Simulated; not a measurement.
## Magnetic state of CrO2 from several starts

A self-consistent run ends on one state, which hangs on the start. Several orders of CrO2 are therefore started and their energies compared.

Calculated with an electronic-structure code; PBE with U = 4.55 eV on Cr d; plane-wave spin-polarised DFT, collinear, default PAW files, self-consistent single point.

This is a report of a sequence of runs, with most program output left out.

### 1. The structure

It takes space group P-42_1m (No. 113, tetragonal). Conventional cell: a = 4.471 Å, b = 4.471 Å, c = 2.995 Å, α = 90.00°, β = 90.00°, γ = 90.00°. Cr has 6 O at 1.89 to 1.99 Å nearest. O has 3 Cr at 1.89 to 1.99 Å nearest. Farther neighbours and most contacts between anions are not listed.

### 2. Start 1: ferro ++

The density is converged from the given moments; the state reached depends on that start.

All moments start parallel, the simplest order.

Input file input.yaml:

```yaml
crystal:
  lattice:
    - [4.4713430006, 0.0, 0.0]
    - [0.0, 4.4713430006, 0.0]
    - [0.0, 0.0, 2.995176]
  atoms:
    - { symbol: Cr, position: [0.0, 0.5, 0.2384505], spin: 3.0 }
    - { symbol: Cr, position: [0.5, 0.0, 0.7615495], spin: 3.0 }
    - { symbol: O, position: [0.701707, 0.201707, 0.2536235] }
    - { symbol: O, position: [0.298293, 0.798293, 0.2536235] }
    - { symbol: O, position: [0.201707, 0.298293, 0.7463765] }
    - { symbol: O, position: [0.798293, 0.701707, 0.7463765] }
magnetization:
  spin_polarized: true
kpoints:
  mp_grid: { grid: [6, 6, 10] }
hamiltonian:
  xc: pbe
  hubbard:
    sites: [{ species: Cr, l: d, u_eff: 4.55 }]
    projectors: ortho-atomic
scf:
  occupations: { method: fermi_dirac, width: 0.1 }
checkpoint:
  write: ground.run
  compress: false
  write_wavefunctions: false
  write_every: 100000
```

On the command line:

```sh
$ dft run input.yaml --threads 4 --pin off --max-ram 8192MiB --backend cpu --events-out ev --progress --plain --runs-dir out
```

Wall time 14 s (4 threads of Arm Neoverse V1, shared host); peak memory 0.52 GiB; 54 s of CPU time.

Site moment by atom:

```
atom  site moment (μB)
 Cr1              2.13
 Cr2              2.13
  O3             -0.31
  O4             -0.31
  O5             -0.31
  O6             -0.31
```

The run ends ferromagnetic, with moments up to 2.13 μB.

### 3. Run 2 (antiferro q=(0,0,1/2) +−−+)

Wavevectors q are in fractions of the reciprocal vectors of the first cell as typed.

Opposed moments come next; the k mesh has the same density, so that energies compare.

To compare like with like, the orbital state of the lowest run so far is carried over.

The cell is doubled to 12 atoms to hold this order.

Input file input.yaml:

```yaml
crystal:
  lattice:
    - [4.4713430006, 0.0, 0.0]
    - [0.0, 4.4713430006, 0.0]
    - [0.0, 0.0, 5.990352]
  atoms:
    - { symbol: Cr, position: [0.0, 0.5, 0.11922525], spin: 3.0 }
    - { symbol: Cr, position: [0.0, 0.5, 0.61922525], spin: -3.0 }
    - { symbol: Cr, position: [0.5, 0.0, 0.38077475], spin: -3.0 }
    - { symbol: Cr, position: [0.5, 0.0, 0.88077475], spin: 3.0 }
    - { symbol: O, position: [0.701707, 0.201707, 0.12681175] }
    - { symbol: O, position: [0.701707, 0.201707, 0.62681175] }
    - { symbol: O, position: [0.298293, 0.798293, 0.12681175] }
    - { symbol: O, position: [0.298293, 0.798293, 0.62681175] }
    - { symbol: O, position: [0.201707, 0.298293, 0.37318825] }
    - { symbol: O, position: [0.201707, 0.298293, 0.87318825] }
    - { symbol: O, position: [0.798293, 0.701707, 0.37318825] }
    - { symbol: O, position: [0.798293, 0.701707, 0.87318825] }
magnetization:
  spin_polarized: true
kpoints:
  mp_grid: { grid: [6, 6, 5] }
hamiltonian:
  xc: pbe
  hubbard:
    occupation_matrices:
      a0_more:
        matrix:
          - [0.8104, 0.0, 0.0, 0.0, 0.2605]
          - [0.0, 0.6483, 0.2634, 0.0, 0.0]
          - [0.0, 0.2634, 0.6483, 0.0, 0.0]
          - [0.0, 0.0, 0.0, 0.7521, 0.0]
          - [0.2605, 0.0, 0.0, 0.0, 0.588]
      a0_less:
        matrix:
          - [0.1285, 0.0, 0.0, 0.0, -0.0935]
          - [0.0, 0.1749, -0.0788, 0.0, 0.0]
          - [0.0, -0.0788, 0.1749, 0.0, 0.0]
          - [0.0, 0.0, 0.0, 0.1048, 0.0]
          - [-0.0935, 0.0, 0.0, 0.0, 0.2111]
      a1_more:
        matrix:
          - [0.8104, 0.0, 0.0, 0.0, -0.2605]
          - [0.0, 0.6483, -0.2634, 0.0, 0.0]
          - [0.0, -0.2634, 0.6483, 0.0, 0.0]
          - [0.0, 0.0, 0.0, 0.7521, 0.0]
          - [-0.2605, 0.0, 0.0, 0.0, 0.588]
      a1_less:
        matrix:
          - [0.1285, 0.0, 0.0, 0.0, 0.0935]
          - [0.0, 0.1749, 0.0788, 0.0, 0.0]
          - [0.0, 0.0788, 0.1749, 0.0, 0.0]
          - [0.0, 0.0, 0.0, 0.1048, 0.0]
          - [0.0935, 0.0, 0.0, 0.0, 0.2111]
    sites:
      - { site: 0, l: d, u_eff: 4.55, starting_ns: [{ spin: up, occupation_matrix: a0_more }, { spin: down, occupation_matrix: a0_less }] }
      - { site: 1, l: d, u_eff: 4.55, starting_ns: [{ spin: up, occupation_matrix: a0_less }, { spin: down, occupation_matrix: a0_more }] }
      - { site: 2, l: d, u_eff: 4.55, starting_ns: [{ spin: up, occupation_matrix: a1_less }, { spin: down, occupation_matrix: a1_more }] }
      - { site: 3, l: d, u_eff: 4.55, starting_ns: [{ spin: up, occupation_matrix: a1_more }, { spin: down, occupation_matrix: a1_less }] }
    projectors: ortho-atomic
scf:
  occupations: { method: fermi_dirac, width: 0.1 }
  lower_state_search: "off"
checkpoint:
  write: ground.run
  compress: false
  write_wavefunctions: false
  write_every: 100000
```

Wall time 24 s (4 threads); peak memory 0.78 GiB.

Site moment by atom:

```
atom  site moment (μB)
 Cr1              2.03
 Cr2             -2.03
 Cr3             -2.03
 Cr4              2.03
  O5             -0.19
  O6              0.19
  O7             -0.19
  O8              0.19
  O9              0.19
 O10             -0.19
 O11              0.19
 O12             -0.19
```

The program warns that the typed orbital occupations were not kept in this run.

The run ends antiferromagnetic, with moments up to 2.03 μB, 64.5 meV an atom above the first run in free energy.

### 4. Run 3 (antiferro +−)

A self-consistent run from these starting moments shows which magnetic state they lead to.

The shells start from the occupation matrices of the lowest run so far, in the hope that the orders share one orbital state.

Input file input.yaml:

```yaml
crystal:
  lattice:
    - [4.4713430006, 0.0, 0.0]
    - [0.0, 4.4713430006, 0.0]
    - [0.0, 0.0, 2.995176]
  atoms:
    - { symbol: Cr, position: [0.0, 0.5, 0.2384505], spin: 3.0 }
    - { symbol: Cr, position: [0.5, 0.0, 0.7615495], spin: -3.0 }
    - { symbol: O, position: [0.701707, 0.201707, 0.2536235] }
    - { symbol: O, position: [0.298293, 0.798293, 0.2536235] }
    - { symbol: O, position: [0.201707, 0.298293, 0.7463765] }
    - { symbol: O, position: [0.798293, 0.701707, 0.7463765] }
magnetization:
  spin_polarized: true
kpoints:
  mp_grid: { grid: [6, 6, 10] }
hamiltonian:
  xc: pbe
  hubbard:
    occupation_matrices:
      a0_more:
        matrix:
          - [0.8104, 0.0, 0.0, 0.0, 0.2605]
          - [0.0, 0.6483, 0.2634, 0.0, 0.0]
          - [0.0, 0.2634, 0.6483, 0.0, 0.0]
          - [0.0, 0.0, 0.0, 0.7521, 0.0]
          - [0.2605, 0.0, 0.0, 0.0, 0.588]
      a0_less:
        matrix:
          - [0.1285, 0.0, 0.0, 0.0, -0.0935]
          - [0.0, 0.1749, -0.0788, 0.0, 0.0]
          - [0.0, -0.0788, 0.1749, 0.0, 0.0]
          - [0.0, 0.0, 0.0, 0.1048, 0.0]
          - [-0.0935, 0.0, 0.0, 0.0, 0.2111]
      a1_more:
        matrix:
          - [0.8104, 0.0, 0.0, 0.0, -0.2605]
          - [0.0, 0.6483, -0.2634, 0.0, 0.0]
          - [0.0, -0.2634, 0.6483, 0.0, 0.0]
          - [0.0, 0.0, 0.0, 0.7521, 0.0]
          - [-0.2605, 0.0, 0.0, 0.0, 0.588]
      a1_less:
        matrix:
          - [0.1285, 0.0, 0.0, 0.0, 0.0935]
          - [0.0, 0.1749, 0.0788, 0.0, 0.0]
          - [0.0, 0.0788, 0.1749, 0.0, 0.0]
          - [0.0, 0.0, 0.0, 0.1048, 0.0]
          - [0.0935, 0.0, 0.0, 0.0, 0.2111]
    sites:
      - { site: 0, l: d, u_eff: 4.55, starting_ns: [{ spin: up, occupation_matrix: a0_more }, { spin: down, occupation_matrix: a0_less }] }
      - { site: 1, l: d, u_eff: 4.55, starting_ns: [{ spin: up, occupation_matrix: a1_less }, { spin: down, occupation_matrix: a1_more }] }
    projectors: ortho-atomic
scf:
  occupations: { method: fermi_dirac, width: 0.1 }
  lower_state_search: "off"
checkpoint:
  write: ground.run
  compress: false
  write_wavefunctions: false
  write_every: 100000
```

Wall time 17 s (4 threads); peak memory 0.58 GiB; 66 s of CPU time.

Site moment by atom:

```
atom  site moment (μB)
 Cr1              1.89
 Cr2             -1.89
  O3             -0.03
  O4             -0.03
  O5              0.03
  O6              0.03
```

The program warns that the typed orbital occupations were not kept in this run.

The run ends antiferromagnetic, with moments up to 1.89 μB, 106 meV an atom above the first run in free energy.

### 5. Order 4, typed as antiferro q=(0,0,1/2) +−+−

The shells start from the occupation matrices of the lowest run so far, in the hope that the orders share one orbital state.

This order needs a doubled cell of 12 atoms.

input.yaml: that of step 4 with these lines changed.

```diff
@@ -4,10 +4,16 @@
     - [0.0, 4.4713430006, 0.0]
-    - [0.0, 0.0, 2.995176]
+    - [0.0, 0.0, 5.990352]
   atoms:
-    - { symbol: Cr, position: [0.0, 0.5, 0.2384505], spin: 3.0 }
-    - { symbol: Cr, position: [0.5, 0.0, 0.7615495], spin: -3.0 }
-    - { symbol: O, position: [0.701707, 0.201707, 0.2536235] }
-    - { symbol: O, position: [0.298293, 0.798293, 0.2536235] }
-    - { symbol: O, position: [0.201707, 0.298293, 0.7463765] }
-    - { symbol: O, position: [0.798293, 0.701707, 0.7463765] }
+    - { symbol: Cr, position: [0.0, 0.5, 0.11922525], spin: 3.0 }
+    - { symbol: Cr, position: [0.0, 0.5, 0.61922525], spin: -3.0 }
+    - { symbol: Cr, position: [0.5, 0.0, 0.38077475], spin: 3.0 }
+    - { symbol: Cr, position: [0.5, 0.0, 0.88077475], spin: -3.0 }
+    - { symbol: O, position: [0.701707, 0.201707, 0.12681175] }
+    - { symbol: O, position: [0.701707, 0.201707, 0.62681175] }
+    - { symbol: O, position: [0.298293, 0.798293, 0.12681175] }
+    - { symbol: O, position: [0.298293, 0.798293, 0.62681175] }
+    - { symbol: O, position: [0.201707, 0.298293, 0.37318825] }
+    - { symbol: O, position: [0.201707, 0.298293, 0.87318825] }
+    - { symbol: O, position: [0.798293, 0.701707, 0.37318825] }
+    - { symbol: O, position: [0.798293, 0.701707, 0.87318825] }
 magnetization:
@@ -15,3 +21,3 @@
 kpoints:
-  mp_grid: { grid: [6, 6, 10] }
+  mp_grid: { grid: [6, 6, 5] }
 hamiltonian:
@@ -50,3 +56,5 @@
       - { site: 0, l: d, u_eff: 4.55, starting_ns: [{ spin: up, occupation_matrix: a0_more }, { spin: down, occupation_matrix: a0_less }] }
-      - { site: 1, l: d, u_eff: 4.55, starting_ns: [{ spin: up, occupation_matrix: a1_less }, { spin: down, occupation_matrix: a1_more }] }
+      - { site: 1, l: d, u_eff: 4.55, starting_ns: [{ spin: up, occupation_matrix: a0_less }, { spin: down, occupation_matrix: a0_more }] }
+      - { site: 2, l: d, u_eff: 4.55, starting_ns: [{ spin: up, occupation_matrix: a1_more }, { spin: down, occupation_matrix: a1_less }] }
+      - { site: 3, l: d, u_eff: 4.55, starting_ns: [{ spin: up, occupation_matrix: a1_less }, { spin: down, occupation_matrix: a1_more }] }
     projectors: ortho-atomic
```

The job ended after 24 s (4 threads; peak memory 0.78 GiB).

The program warns that the typed orbital occupations were not kept in this run.

The run ends antiferromagnetic, with moments up to 1.99 μB, 80.6 meV an atom above the first run in free energy.

### 6. Start 5: antiferro q=(0,1/2,1/2) +−+−

The shells start from the occupation matrices of the lowest run so far, in the hope that the orders share one orbital state.

This order needs a doubled cell of 12 atoms.

This run holds the same structure in another cell (b 4.471 → 8.943 Å, c 5.990 → 5.382 Å, α 90.0 → 33.8°).

input.yaml, the sections that differ from step 5:

```yaml
crystal:
  lattice:
    - [4.4713430006, 0.0, 0.0]
    - [0.0, 8.9426860012, 0.0]
    - [0.0, 4.4713430006, 2.995176]
  atoms:
    - { symbol: Cr, position: [0.0, 0.13077475, 0.2384505], spin: 3.0 }
    - { symbol: Cr, position: [0.0, 0.63077475, 0.2384505], spin: -3.0 }
    - { symbol: Cr, position: [0.5, 0.61922525, 0.7615495], spin: 3.0 }
    - { symbol: Cr, position: [0.5, 0.11922525, 0.7615495], spin: -3.0 }
    - { symbol: O, position: [0.701707, 0.97404175, 0.2536235] }
    - { symbol: O, position: [0.701707, 0.47404175, 0.2536235] }
    - { symbol: O, position: [0.298293, 0.27233475, 0.2536235] }
    - { symbol: O, position: [0.298293, 0.77233475, 0.2536235] }
    - { symbol: O, position: [0.201707, 0.77595825, 0.7463765] }
    - { symbol: O, position: [0.201707, 0.27595825, 0.7463765] }
    - { symbol: O, position: [0.798293, 0.97766525, 0.7463765] }
    - { symbol: O, position: [0.798293, 0.47766525, 0.7463765] }
kpoints:
  mp_grid: { grid: [6, 6, 9] }
# magnetization, hamiltonian, scf, checkpoint: as in step 5
```

Elapsed: 50 s, on 4 threads; peak memory 1.5 GiB; 3.3 min of CPU time.

The program warns that the typed orbital occupations were not kept in this run.

The run ends antiferromagnetic, with moments up to 2.02 μB, 71.2 meV an atom above the first run in free energy.

### 7. Ranking

Lowest of the starts tried; no proof of the ground state. Ranking, by row:

```
                 typed order        final state  order kept  energy over the lowest (meV an atom)  energy (meV a magnetic atom)  largest moment (μB)  net moment (μB a cell)  atoms
                    ferro ++      ferromagnetic         yes                                     0                             0                 2.13                       4      6
  antiferro q=(0,0,1/2) +--+  antiferromagnetic         yes                                 64.51                         193.5                2.027                       0     12
antiferro q=(0,1/2,1/2) +-+-  antiferromagnetic         yes                                 71.22                         213.6                2.019                       0     12
  antiferro q=(0,0,1/2) +-+-  antiferromagnetic         yes                                 80.57                         241.7                1.988                       0     12
                antiferro +-  antiferromagnetic         yes                                 106.3                         318.8                1.887                       0      6
```

### 8. Check by the couplings

Couplings from a run on the lowest state (constrained moments), the nearest shells, then any above a tenth of the largest J:

```
 pair  distance (Å)  mean J (meV)  range within the shell (meV)
Cr–Cr          3.00          14.2                             0
Cr–Cr          3.47          17.5                             0
Cr–Cr          3.53          13.1                             0
Cr–Cr          4.47          1.45                             0
Cr–Cr          5.38         0.777                             0
Cr–Cr          5.44        0.0175                             0
Cr–Cr          5.55       -0.0858                             0
Cr–Cr          5.99        -0.219                             0
```

With E = −Σ J e·e over ordered pairs, summed pair by pair out to 10.99 Å, the orders cost (meV a magnetic atom):

```
                 typed order  self-consistent  from the couplings
                    ferro ++              0.0                 0.0
  antiferro q=(0,0,1/2) +--+            193.5               175.2
antiferro q=(0,1/2,1/2) +-+-            213.6               189.0
  antiferro q=(0,0,1/2) +-+-            241.7               209.8
                antiferro +-            318.8               245.5
```

### 9. Outcome

```json
{"lowest state found": "ferromagnetic (typed ferro ++)", "largest site moment in that state": "2.13 μB", "net moment a cell in that state": "4 μB", "next state": "antiferromagnetic, 194 meV a magnetic atom higher"}
```

**Reading.** Of the runs that finished, the ferromagnetic state from the start «ferro ++» lies lowest, with moments up to 2.13 μB, 194 meV a magnetic atom below the next, an antiferromagnetic state. Some runs did not keep the orbital occupations they were started from; how far that moves their energies was not tested. The couplings rank the orders as the self-consistent runs do; the largest miss is 73.3 meV, on an order at 319 meV.

What this leaves open: The k meshes of the cells are not all equivalent, which blurs small differences. Only free energies at a smearing of 0.1 eV are compared; with states at the Fermi level the differences shift at zero width. Only 5 distinct collinear end states were compared; further patterns, canted and longer-period orders are not in the ranking. The cell is a computed entry of a database, at its computed volume; whether it is the phase that this substance takes at low temperature was not checked, so the results belong to this structure alone. This state has no gap, for one spin at least. Whether the real crystal is a metal was not checked: correlation or a distortion that this level or cell lacks can open a gap in such compounds, and a U can create order in a metal.

[Logs and program files are shortened in this print: banners, set-up blocks, solver, clock and traceback lines can be left out without a mark of their own.]

[Logs are printed without paths, hosts, clocks, repeated set-up lines and the standing remarks that a program may print on its own settings, such as how far it seeks lower states.]

[Hosts, paths, dates, database ids (printed as entryN), source tags and the programs' standing remarks are cut or masked in the printed files.]

[Where a cell is said to come from a database of computed structures, the database is the Materials Project.]
